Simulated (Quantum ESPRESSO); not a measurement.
# How volume moves the moments of CaCo2P2

Wanted: the trend of the moments of CaCo2P2 with volume.

Calculated with Quantum ESPRESSO 7.5; PBE; plane waves with GBRV 1.5 PBE potentials, no spin-orbit coupling.

Report form: the programs' logs are mostly left out.

### 1. Starting point

It takes space group I4/mmm (No. 139, tetragonal). The conventional cell has a = 3.846 Å, b = 3.846 Å, c = 9.520 Å, α = 90.00°, β = 90.00°, γ = 90.00°. Ca has 10 P at 3.00 to 3.48 Å and 8 Co at 3.06 Å nearest. Nearest to Co lie 4 P at 2.22 Å and 4 Co at 2.72 Å and 4 Ca at 3.06 Å. Nearest to P lie 4 Co at 2.22 Å and 5 P at 2.56 to 3.50 Å and 5 Ca at 3.00 to 3.48 Å. Farther neighbours are not listed.

The cell comes from Materials Project 2023-11-01, a database of computed structures, and need not be the stable phase.

### 2. Volume 0.92, ferro ++

All lengths scale alike; the factor is that of the volume. Atoms keep their fractional places. Seeded atoms are those given a starting moment.

Input file pw.in:

```
&CONTROL
  calculation = 'scf'
  prefix = 'pwscf'
  outdir = './tmp'
  pseudo_dir = './pseudo'
  disk_io = 'nowf'
  tprnfor = .true.
  tstress = .true.
/
&SYSTEM
  ibrav = 0
  celldm(1) = 8
  nat = 5
  ntyp = 3
  ecutwfc = 40
  ecutrho = 280
  nbnd = 39
  occupations = 'smearing'
  smearing = 'fd'
  degauss = 0.00367493
  nspin = 2
  starting_magnetization(1) = 0
  starting_magnetization(2) = 0.1176
  starting_magnetization(3) = 0
/
&ELECTRONS
  conv_thr = 1d-08
  electron_maxstep = 150
  mixing_beta = 0.3
/
ATOMIC_SPECIES
Ca     40.0780 ca_pbe_v1.uspp.F.UPF
Co     58.9332 co_pbe_v1.2.uspp.F.UPF
P      30.9738 p_pbe_v1.5.uspp.F.UPF
CELL_PARAMETERS alat
  -0.4417367322893    0.4417367322893    1.0935528824243
   0.4417367322893   -0.4417367322893    1.0935528824243
   0.4417367322893    0.4417367322893   -1.0935528824243
ATOMIC_POSITIONS crystal
Ca      0.0000000000    0.0000000000    0.0000000000
Co      0.2500000000    0.7500000000    0.5000000000
Co      0.7500000000    0.2500000000    0.5000000000
P       0.6343299000    0.6343299000    0.0000000000
P       0.3656701000    0.3656701000    0.0000000000
K_POINTS automatic
10 10 10 0 0 0
```

The run is started by

```
OMP_NUM_THREADS=1 mpirun -n 4 pw.x -nk 4 -in pw.in > pw.out
```

Run time: 14 min. Hardware: 4 MPI ranks of Intel Xeon at 2.50GHz (Skylake/Cascade Lake), shared host; peak memory 0.7 GiB.

Spin moment in the atom's sphere by atom:

| atom | spin moment in the atom's sphere (μB) |
| --- | --- |
| Ca1 | 0.010 |
| Co2 | 0.529 |
| Co3 | 0.529 |
| P4 | 0.006 |
| P5 | 0.006 |

Numbers from this step:

| Property | Result |
| --- | --- |
| smearing term TS | 0.02050 eV |
| pressure | 16.84 GPa |
| magnetization | 1.098 μB |
| absolute magnetization | 1.205 μB |
| final state | ferromagnetic |

### 3. Volume 0.92, antiferro +-

Changes to pw.in since step 2:

```diff
@@ -13,6 +13,6 @@
   nat = 5
-  ntyp = 3
+  ntyp = 4
   ecutwfc = 40
   ecutrho = 280
-  nbnd = 39
+  nbnd = 37
   occupations = 'smearing'
@@ -23,3 +23,4 @@
   starting_magnetization(2) = 0.1176
-  starting_magnetization(3) = 0
+  starting_magnetization(3) = -0.1176
+  starting_magnetization(4) = 0
 /
@@ -32,3 +33,4 @@
 Ca     40.0780 ca_pbe_v1.uspp.F.UPF
-Co     58.9332 co_pbe_v1.2.uspp.F.UPF
+Co1    58.9332 co_pbe_v1.2.uspp.F.UPF
+Co2    58.9332 co_pbe_v1.2.uspp.F.UPF
 P      30.9738 p_pbe_v1.5.uspp.F.UPF
@@ -40,4 +42,4 @@
 Ca      0.0000000000    0.0000000000    0.0000000000
-Co      0.2500000000    0.7500000000    0.5000000000
-Co      0.7500000000    0.2500000000    0.5000000000
+Co1     0.2500000000    0.7500000000    0.5000000000
+Co2     0.7500000000    0.2500000000    0.5000000000
 P       0.6343299000    0.6343299000    0.0000000000
```

Elapsed: 15 min, on 4 MPI ranks; peak memory 0.7 GiB; 52 min of CPU time.

Spin moment in the atom's sphere by atom:

| atom | spin moment in the atom's sphere (μB) |
| --- | --- |
| Ca1 | 0.0000 |
| Co2 | 0.0002 |
| Co3 | 0.0001 |
| P4 | 0.0000 |
| P5 | 0.0000 |

Read from the output:

| Property | Result |
| --- | --- |
| smearing term TS | 0.04536 eV |
| pressure | 16.25 GPa |
| magnetization | 0 μB |
| absolute magnetization | 0 μB |
| final state | non-magnetic |

### 4. Volume 0.92, no spin polarisation

Changes to pw.in since step 3:

```diff
@@ -13,3 +13,3 @@
   nat = 5
-  ntyp = 4
+  ntyp = 3
   ecutwfc = 40
@@ -20,7 +20,2 @@
   degauss = 0.00367493
-  nspin = 2
-  starting_magnetization(1) = 0
-  starting_magnetization(2) = 0.1176
-  starting_magnetization(3) = -0.1176
-  starting_magnetization(4) = 0
 /
@@ -33,4 +28,3 @@
 Ca     40.0780 ca_pbe_v1.uspp.F.UPF
-Co1    58.9332 co_pbe_v1.2.uspp.F.UPF
-Co2    58.9332 co_pbe_v1.2.uspp.F.UPF
+Co     58.9332 co_pbe_v1.2.uspp.F.UPF
 P      30.9738 p_pbe_v1.5.uspp.F.UPF
@@ -42,4 +36,4 @@
 Ca      0.0000000000    0.0000000000    0.0000000000
-Co1     0.2500000000    0.7500000000    0.5000000000
-Co2     0.7500000000    0.2500000000    0.5000000000
+Co      0.2500000000    0.7500000000    0.5000000000
+Co      0.7500000000    0.2500000000    0.5000000000
 P       0.6343299000    0.6343299000    0.0000000000
```

Wall time 5.5 min (4 MPI ranks); peak memory 0.51 GiB; 20 min of CPU time.

Read from the output:

- smearing term TS: 0.04536 eV
- pressure: 16.25 GPa
- final state: non-magnetic (no spin polarisation)

### 5. Volume 1.08, ferro ++

Changes to pw.in since step 4:

```diff
@@ -16,3 +16,3 @@
   ecutrho = 280
-  nbnd = 37
+  nbnd = 39
   occupations = 'smearing'
@@ -20,2 +20,6 @@
   degauss = 0.00367493
+  nspin = 2
+  starting_magnetization(1) = 0
+  starting_magnetization(2) = 0.1176
+  starting_magnetization(3) = 0
 /
@@ -31,5 +35,5 @@
 CELL_PARAMETERS alat
-  -0.4417367322893    0.4417367322893    1.0935528824243
-   0.4417367322893   -0.4417367322893    1.0935528824243
-   0.4417367322893    0.4417367322893   -1.0935528824243
+  -0.4659888125057    0.4659888125057    1.1535907517886
+   0.4659888125057   -0.4659888125057    1.1535907517886
+   0.4659888125057    0.4659888125057   -1.1535907517886
 ATOMIC_POSITIONS crystal
```

Wall time 8 min (4 MPI ranks); peak memory 0.83 GiB.

Numbers from this step:

| Property | Result |
| --- | --- |
| smearing term TS | 0.02182 eV |
| pressure | -6.902 GPa |
| magnetization | 1.353 μB |
| absolute magnetization | 1.523 μB |
| final state | ferromagnetic |
| largest moment | 0.6756 μB |

### 6. The series

The runs not shown differ from these in the moved quantity alone.

States, by row:

| volume | ferro ++ | antiferro +- | no spin polarisation |
| --- | --- | --- | --- |
| 0.92 | ferromagnetic | non-magnetic | non-magnetic |
| 0.96 | ferromagnetic | non-magnetic | non-magnetic |
| 1 | ferromagnetic | non-magnetic | non-magnetic |
| 1.04 | ferromagnetic | non-magnetic | non-magnetic |
| 1.08 | ferromagnetic | non-magnetic | non-magnetic |

Table of largest site moment by volume:

| volume (factor) | ferro ++ (μB) | antiferro +- (μB) |
| --- | --- | --- |
| 0.9200 | 0.529 | 2.1e-4 |
| 0.9600 | 0.566 | 1.9e-4 |
| 1.0000 | 0.602 | 4.5e-4 |
| 1.0400 | 0.639 | 5.3e-4 |
| 1.0800 | 0.676 | 2.1e-4 |

Table of energy less that of the parallel start by volume; values in meV a seeded atom:

| volume (factor) | antiferro +- | no spin polarisation |
| --- | --- | --- |
| 0.9200 | 22.7 | 22.7 |
| 0.9600 | 28.2 | 28.2 |
| 1.0000 | 33.9 | 33.8 |
| 1.0400 | 39.6 | 39.6 |
| 1.0800 | 45.4 | 45.4 |

The energy over the lowest by volume; values in meV an atom:

| volume (factor) | ferro ++ | antiferro +- | no spin polarisation |
| --- | --- | --- | --- |
| 0.9200 | 63.9 | 73.0 | 73.0 |
| 0.9600 | 19.3 | 30.6 | 30.6 |
| 1.0000 | 0 | 13.5 | 13.5 |
| 1.0400 | 1.06 | 16.9 | 16.9 |
| 1.0800 | 18.4 | 36.6 | 36.5 |

### 7. What came out

```json
{
 "moment, parallel start": "0.529 to 0.676 μB",
 "states met from these starts": "ferromagnetic and non-magnetic"
}
```

The moment of the parallel start goes from 0.529 μB at 0.92 to 0.676 μB at 1.08. The net moment of the cell goes from 1.10 to 1.35 μB. The radius of the spheres follows the nearest distance, so part of the change of the site moments is the spheres'. Some or all runs of the second start lost their moments or typed signs, and their energies are those of the state reached. The largest moment of the start antiferro +- lies between 1.9e-4 and 5.3e-4 μB. The start antiferro +- lies over the parallel one at every finished point, by 22.7 to 45.4 meV a seeded atom.

[Logs and program files are shortened in this print: banners, set-up blocks, solver, clock and traceback lines can be left out without a mark of their own.]

[Logs are printed without paths, hosts, clocks, repeated set-up lines and the standing remarks that a program may print on its own settings, such as how far it seeks lower states.]

[Hosts, paths, dates, database ids (printed as entryN), source tags and the programs' standing remarks are cut or masked in the printed files.]

[Where a cell is said to come from a database of computed structures, the database is the Materials Project.]
